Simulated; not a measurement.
# V_O in SnO2 (P4_2/mnm), charge −1, part 2 of 2

Aim: the structure, spin and electronic states of V_O in SnO2 (P4_2/mnm) with charge −1. The model is a cell of 72 host atoms with 1 O taken out.

Plane-wave PAW DFT, r2SCAN; relaxation and single points of a defect supercell at fixed charge in a uniform background.

So far: Starting point; Relaxation, r2SCAN.

## 2. Relaxation, r2SCAN (continued)

Level of this step: plane-wave PAW DFT, r2SCAN; relaxation of all atoms of a defect supercell at fixed charge in a uniform background; PAW set soft_1.

Step by step:

```
step  energy less that of the first step (eV)  largest force component (eV/Å)
   1                                   0.0000                          2.3121
   2                                  -1.5112                          1.0803
   3                                  -1.7942                          0.0631
   4                                  -1.7982                          0.0683
   5                                  -1.7993                          0.0217
   6                                  -1.7996                          0.0174
```

The atoms that moved most (Å, from the sites as typed, ahead of the random displacement, the mean shift of all atoms taken out):

```
atom      dx      dy      dz  length
Sn67  -0.058   0.058  -0.056   0.099
Sn61  -0.052   0.052   0.051   0.090
 O50  -0.022   0.024  -0.049   0.059
 O38  -0.022   0.020   0.046   0.055
 O29   0.035  -0.030   0.008   0.047
 O28   0.031  -0.034   0.005   0.046
 O34   0.029  -0.033  -0.006   0.044
 O35   0.033  -0.029  -0.003   0.044
```

The largest force component ends at 0.0174 eV/Å, within the tolerance of 0.02 eV/Å. The energy fell by 1.80 eV, counted from the randomly displaced start.

Neighbours of the ideal centre at the end:

```
atom  distance (Å)
Sn67         1.969
Sn61         1.975
Sn25         2.020
 O44         2.624
 O28         2.883
 O29         2.884
 O34         2.887
 O35         2.890
 O12         2.900
 O70         2.907
 O18         2.908
 O64         2.908
```

## 3. Levels and charges at this geometry

Defect states can disperse in a cell of this size, so the energy is taken again at a 2×2×2 shifted mesh, on the relaxed structure. This run also reports how far each state near the gap is spread, and the spin density at the nuclei.

The sampling is now a 2×2×2 shifted mesh.

Input file qm1_M1.point/input.yaml:

```yaml
crystal:
  checkpoint: "../qm1_M1.relax.run"
  host: checkpoint
total_charge: -1
basis:
  ecutwfc: 500
  xc_grid: 2
hamiltonian:
  xc: r2scan
  pseudopotentials: { kind: paw, paw: { folder: soft_1 } }
kpoints:
  mp_grid: { grid: [2, 2, 2], shift: [0.5, 0.5, 0.5] }
magnetization:
  spin_polarized: true
  initial_magnetization: 1
  spin_locking: { lock_magnetization: hard }
scf:
  occupations: { method: fermi_dirac, width: 0.01 }
  max_iter: 60
output:
  forces: true
  eigenvalues: true
  charged_corrections:
    epsilon: [4.6, 4.6, 4.91]
    static_epsilon: [13.48, 13.48, 10.42]
    defect_position: [0.402971, 0.597029, 0.5]
  eigenstates: { localisation: true }
  populations: true
  efg: {}
checkpoint:
  read: "../qm1_M1.relax.run"
  write: "../qm1_M1.point.run"
  compress: false
  write_wavefunctions: false
  write_every: 100000
```

Started as:

```bash
> dft run input.yaml --threads 4 --pin off --max-ram 15073MiB --backend cpu --events-out ev --progress --plain --runs-dir out
```

Numbers of over 12 decimals in the logs are rounded to 6 here.

The program printed:

```text
[...]
crystal.checkpoint: the structure is that of <dir>, a `relax` run, at its step 6: its result, under r2scan at a charge of -1 e; 71 atoms read, 0 with a starting moment; crystal.structure_sha256 for this input is
Sn: output.efg is read without spin–orbit coupling, which moves field gradients at and beside such atoms by some per cent and up to a factor of two; PAW files take it under magnetization.noncollinear and magnetization.spin_orbit
[...]
Crystal: 71 atoms, lattice volume = 869.415 Å³
Basis set: ecut = 500 eV, 22119 PW (Γ), exchange–correlation on 144×144×144 points (8 copies of the dense FFT grid, shifted against one another)
Bands: 381, of which v1, the nominal top of the filled ones, is band 310 counted from 1 (309 counted from 0)
Symmetry: 1 space group operations
[...]
k-points: 4 of 8 (time reversal used)
[...]
Stability of the state it starts from, as read at its close in the collinear treatment: not read, because the mixer in use, unlike msr1, does not test its closes by its own steps (another_mixer); its run was given moments
Starting moments: Σ|m| = 1 μB on 71 of 71 sites; this step starts from the density that it was given
[...]
SCF iter  10: F=-171648.380678 eV  HF=-171648.380678 eV  |F-HF|=5.30e-9  |Δ(HF+E_count)|=   3.59e-8  Δρ=7.15e-7 (↑6.95e-7 ↓7.15e-7)  dr2=1.13e-8  dr2_τ=9.36e-11  dr2_m=3.24e-10  M=1.000 μB ∫|m|=1.050 μB  ethr=6.89e-12  ⟨swp⟩=4.0  Hψ=7762  notcnv=0
SCF 1 converged in 10 iterations: F = -171648.380678 eV  dr2 = 1.13e-8
[...]
this state was not tested for a lower state beside it, because the mixer in use, unlike msr1, does not test its closes by its own steps (another_mixer; see scf.mixing.algorithm and scf.lower_state_search)
SCF converged after 10 iterations
Magnetization: 1.0000 μB (310.0000 up, 309.0000 down)
Absolute magnetization: 1.0362 μB (∫|ρ↑−ρ↓|, with the PAW one-centre terms)
[...]
Per-site moments (μB) at R_I (Å): [(0.00713378, 0.849095), (0.00930939, 0.848211), (0.00755211, 0.849095), [... 68 left out ...]
Free energy (F): -171648.380678 eV
[...]
Internal energy: -171648.380678 eV  (E = F + TS)
E sigma→0 (E₀):  -171648.380678 eV
Fermi energy:    11.893194 (↑ 12.189204, ↓ 10.951650) eV
[...]
--- Forces (eV/Å), atoms counted from 1 ---
  atom   1  Sn     0.00337432     0.01188492     0.00100789
  atom   2  Sn     0.00781475    -0.00446045     0.00272666
  [... 9 atoms left out ...]
  atom  12  O     -0.02055087    -0.05064600    -0.03295180
  [... 12 atoms left out ...]
  atom  25  Sn     0.06422829    -0.06471554    -0.00057559
  [... 2 atoms left out ...]
  atom  28  O     -0.06946564    -0.03283433    -0.09747304
  atom  29  O      0.02592670     0.06262860    -0.12855509
  [... 4 atoms left out ...]
  atom  34  O     -0.06519268    -0.02995145     0.12667004
  atom  35  O      0.03440422     0.06978376     0.09776127
  [... 8 atoms left out ...]
  atom  44  O      0.01083279    -0.00947866     0.00336892
  [... 16 atoms left out ...]
  atom  61  Sn     0.00891923     0.00954363     0.01888943
  [... 5 atoms left out ...]
  atom  67  Sn    -0.00485950    -0.01575135    -0.00997222
  [... 2 atoms left out ...]
  atom  70  O      0.04414439     0.02013703     0.03178117
  [... 1 atom left out ...]
  max |Σ_I F_I| component: 1.06e-3 eV/Å
--- PAW observables at the nuclei: V_zz in 10²¹ V/m², potentials from the cell's mean, atoms counted from 1 ---
  [... 22 lines on atoms farther from the defect left out ...]
  atom  12  O  V_zz =   -10.319038   η = 0.1570   by run symmetry: allowed
            electrostatic potential = -626.973848 V   contact ρ = 2156.102655 e/Å³   contact ρ_s (e/Å³): all electrons +0.274109, valence +0.285916
  [... 24 lines on atoms farther from the defect left out ...]
  atom  25  Sn V_zz =    -7.624189   η = 0.3183   by run symmetry: allowed
[...]
atom  28  O  V_zz =   -10.209174   η = 0.1152   by run symmetry: allowed
[...]
atom  29  O  V_zz =   -10.206680   η = 0.1211   by run symmetry: allowed
[...]
atom  34  O  V_zz =   -10.206218   η = 0.1195   by run symmetry: allowed
[...]
atom  35  O  V_zz =   -10.207085   η = 0.1143   by run symmetry: allowed
[...]
atom  44  O  V_zz =   -10.549416   η = 0.1898   by run symmetry: allowed
[...]
atom  61  Sn V_zz =    +5.941392   η = 0.4377   by run symmetry: allowed
[...]
atom  67  Sn V_zz =    +5.728935   η = 0.4630   by run symmetry: allowed
[...]
atom  70  O  V_zz =   -10.310160   η = 0.1523   by run symmetry: allowed
[...]
F Makov-Payne    = n/a  (the rows are of the electrons' constant alone; dft place-levels tells what screens the charge)
[...]
--- Band table (eV; the first three rows and the last of 8) ---
[...]
[... further k-points left out ...]
--- Löwdin populations: 71 sites ---
  site symbol       q [e]    m [muB]
     0     Sn     12.1758     0.0221
     1     Sn     12.1799     0.0293
  [... 9 atoms left out ...]
    11      O      6.8643     0.0126
  [... 12 atoms left out ...]
    24     Sn     12.4258     0.0501
  [... 2 atoms left out ...]
    27      O      6.8608     0.0127
    28      O      6.8608     0.0127
  [... 4 atoms left out ...]
    33      O      6.8609     0.0128
    34      O      6.8609     0.0128
  [... 8 atoms left out ...]
    43      O      6.8653     0.0177
  [... 16 atoms left out ...]
    60     Sn     12.4857     0.0415
  [... 5 atoms left out ...]
    66     Sn     12.4948     0.0430
  [... 2 atoms left out ...]
    69      O      6.8643     0.0129
  [... 1 atom left out ...]
  spilling = 0.005076 (of n_electrons = 619.000000)
```

The job ended after 5.8 min (4 threads of Arm Neoverse V2, shared host; peak memory 8 GiB).

Under r2SCAN at a 2×2×2 shifted mesh the largest force component on this structure is 0.13 eV/Å, so it isn't at rest in these settings.

From eigenstates.tsv, first k-point; energies on the run's zero. The participation number counts the atoms that a state is spread over, of 71; bands count from 0.

```
spin  band  energy (eV)  occupation  participation  largest share on  share
down   303        8.268        1.00           36.6               O50   0.06
down   304        8.331        1.00           31.1               O51   0.06
down   305        8.357        1.00           35.3               O27   0.06
down   306        8.377        1.00           35.7               O44   0.06
down   307        8.675        1.00           45.9               O50   0.03
down   308       10.026        1.00           13.8              Sn67   0.15
down   309       11.968        0.00           63.6              Sn67   0.03
down   310       12.538        0.00           15.4              Sn25   0.21
down   311       12.749        0.00           15.5              Sn61   0.16
down   312       13.558        0.00           62.4              Sn37   0.03
down   313       13.688        0.00           57.9               Sn2   0.05
  up   304        8.314        1.00           31.2               O51   0.06
  up   305        8.339        1.00           35.5               O27   0.06
  up   306        8.361        1.00           36.1               O44   0.05
  up   307        8.657        1.00           45.8               O50   0.03
  up   308        9.920        1.00           13.9              Sn67   0.14
  up   309       11.912        1.00           63.7              Sn67   0.03
  up   310       12.465        0.00           14.9              Sn25   0.21
  up   311       12.678        0.00           15.0              Sn61   0.16
  up   312       13.507        0.00           62.4              Sn37   0.03
  up   313       13.642        0.00           57.2               Sn2   0.05
  up   314       13.723        0.00           57.7              Sn25   0.05
```

Löwdin populations of the atoms near the centre, and their excess over far atoms of the same element, which can also hold differences between inequivalent host sites (the log counts sites from 0):

```
atom  distance from the centre (Å)  electrons  excess
Sn67                          1.97     12.495   0.317
Sn61                          1.98     12.486   0.308
Sn25                          2.02     12.426   0.248
 O44                          2.62      6.865  -0.003
 O28                          2.88      6.861  -0.008
 O29                          2.88      6.861  -0.008
 O34                          2.89      6.861  -0.008
 O35                          2.89      6.861  -0.008
```

The atoms' spheres hold 0.57 of the 1 μB, none over 0.02 μB.

Isotropic hyperfine couplings from the contact spin densities (Fermi contact term with core polarisation, no dipolar part), the largest:

```
atom  isotope  distance from the centre (Å)  contact spin density (e/Å³)  A (MHz)
 Sn2    119Sn                          7.25                         6.51  -1617.8
Sn25    119Sn                          2.02                         6.25  -1552.2
Sn36    119Sn                          5.63                         5.60  -1391.4
Sn48    119Sn                          5.63                         5.59  -1389.0
 Sn8    119Sn                          5.65                         5.55  -1379.2
Sn14    119Sn                          5.65                         5.52  -1370.7
Sn37    119Sn                          6.22                         5.44  -1350.3
Sn20    119Sn                          6.22                         5.44  -1350.2
 Sn1    119Sn                          4.82                         4.90  -1216.3
Sn66    119Sn                          4.83                         4.85  -1205.2
```

From the caveats of place-levels on the r2SCAN run of this state at a 2×2×2 shifted mesh, each cut to its opening words:

- charge −1 (1 μB): it parts from the run at its places by a charge that spreads by about 3.8 Å along one vector (1.7 Å or more is wide), by its potential at epsilon [4.6, 4.6, [...]
- charge −1 (1 μB): a band-filling correction moves a carrier to the host's band edge, which changes its energy by -1.303 eV
- charge −1 (1 μB): its displacements don't fall off away from the defect: farther atoms stand 0.015 Å off the host's places
- charge −1 (1 μB): its moments are held at its close (magnetization.spin_locking), by a field of 0.022 eV a Bohr magneton, and its energy and levels are of the state that this [...]
- charge −1 (1 μB): flagged: stability check not made

## 4. Results

| Quantity | Value |
| --- | --- |
| charge | −1 |
| total moment | 1.00 μB, locked in the input |
| energy gained in the first finished relaxation of this state as set up | 1.80 eV, from the randomly displaced start |
| largest displacement from the ideal sites | 0.10 Å |
| atoms nearest to the centre | Sn 1.97, Sn 1.98, Sn 2.02, O 2.62, O 2.88, O 2.88, O 2.89, O 2.89, O 2.90, O 2.91, O 2.91, O 2.91 Å |
| states at the filling edge | highest filled above lowest empty |

In words: At charge −1 the cell relaxes by 1.80 eV from its start (a figure that depends in part on that start) in its first finished relaxation; after the last one (r2SCAN) atoms stand up to 0.10 Å from the ideal sites. place-levels (r2SCAN) holds charge −1 at 1 μB, and puts (0/−1) at 1.82 eV (with band filling) above the valence top, with a gap of 1.80 eV. The energy fell by 1.800 eV from the randomly displaced start; against the sites as typed, Sn67 ends farthest off, by 0.10 Å, once the mean shift is taken out. Against a neutral run at the same places, place-levels reads the difference in charge as wide (3.77 Å where it is widest against the cell, wide from 1.66 Å); the carrier so read can be that of either run. Under r2SCAN at a 2×2×2 shifted mesh, the highest filled level lies above the lowest empty one, over k-points or spin channels, under a smearing of 0.01 eV. Under r2SCAN at a 2×2×2 shifted mesh, the place-levels run that reads this state adds a band-filling term of -1.30 eV, which it does where it finds carriers beyond a band edge of the host. Under r2SCAN the spin or a carrier reads as spread out; as far as it is, those hyperfine couplings shrink as the cell grows and aren't those of a centre alone. Limits: r2SCAN makes the gap too small and tends to spread out bound carriers; spin–orbit coupling, which can matter with heavy atoms, is left out; force components of up to 0.13 eV/Å remain in a run at the final settings.

[Logs are printed without paths, hosts, clocks, repeated set-up lines and the standing remarks that a program may print on its own settings, such as how far it seeks lower states.]

[Hosts, paths, dates, database ids (printed as entryN), source tags and the programs' standing remarks are cut or masked in the printed files.]

[A defect's name tells the site on which it was built; relaxed atoms can leave that site.]

[For some hosts the program warned that the k-mesh of the response run may be too coarse for force constants and the static dielectric constant; such warnings are not shown here.]
